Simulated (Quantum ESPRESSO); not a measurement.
## LiF (Griceite): electronic free energy of the static lattice less the lowest against volume, fitted and tested on a withheld row

System: LiF (Griceite), 1 Li and 1 F in the cell, space group Fm-3m. From the study “LiF (Griceite): zone-centre phonons”.

Method: DFT LDA, scalar-relativistic, plane waves, PseudoDojo norm-conserving pseudopotentials (Quantum ESPRESSO 7.5). Settings shared by all rows: cutoff 92 Ry, 12×12×12 k-mesh, fixed occupations, SCF threshold 1.00e-12 Ry.

Each row is one run; the cell is scaled evenly and the fractional positions agree within 0.0002.

Computed values, one withheld (times on 4 MPI ranks of Intel Xeon Platinum 8375C at 2.90GHz (Ice Lake), shared host):

| volume (Å³/atom) | electronic free energy of the static lattice less the lowest (meV/atom) | time |
| --- | --- | --- |
| 6.9964 | 8.132 | 2.6 s |
| 7.2197 | ? | 2.8 s |
| 7.4429 | 0.000 | 2.7 s |
| 7.6662 | 1.722 | 3.6 s |
| 7.8895 | 6.560 | 3.8 s |

Q: Fit the rows given and predict the electronic free energy of the static lattice less the lowest at volume = 7.2197 Å³/atom.

**Law.** Energy against volume follows the Birch–Murnaghan form, which is a polynomial in the Eulerian strain: second order (which fixes B′ at 4), a parabola in t = (V/7.4429)^(−2/3) − 1. In symbols, E = c0 + c1 t + c2 t², with electronic free energy of the static lattice less the lowest in meV/atom.

**Fit.** Least squares on 4 rows gives c0 = 0.0061615, c1 = 1.32913 and c2 = 4551.33.

| volume (Å³/atom) | t | computed | fit | computed − fit |
| --- | --- | --- | --- | --- |
| 6.9964 | 0.042106 | 8.132 | 8.1311 | 0.0009 |
| 7.4429 | 0 | 0.000 | 0.0062 | -0.0062 |
| 7.6662 | -0.019514 | 1.722 | 1.7134 | 0.0086 |
| 7.8895 | -0.038103 | 6.560 | 6.5634 | -0.0034 |

The slope vanishes at t = -1.46e-4, so the minimum lies at V = 7.4429 × (1 + t)^(−3/2) = 7.445 Å³/atom. There B = V d²E/dV² = (4/9)(1 + t)² (d²E/dt²) / V = 87 GPa.

**Prediction.** At volume = 7.2197 Å³/atom, t = 0.020506, so the law predicts 1.9471 meV/atom. The computed value is 1.927 meV/atom, 0.0201 below the prediction. The row lies between fitted rows, so this is an interpolation.

[Hosts, paths, dates, database ids (printed as entryN), source tags and the programs' standing remarks are cut or masked in the printed files.]
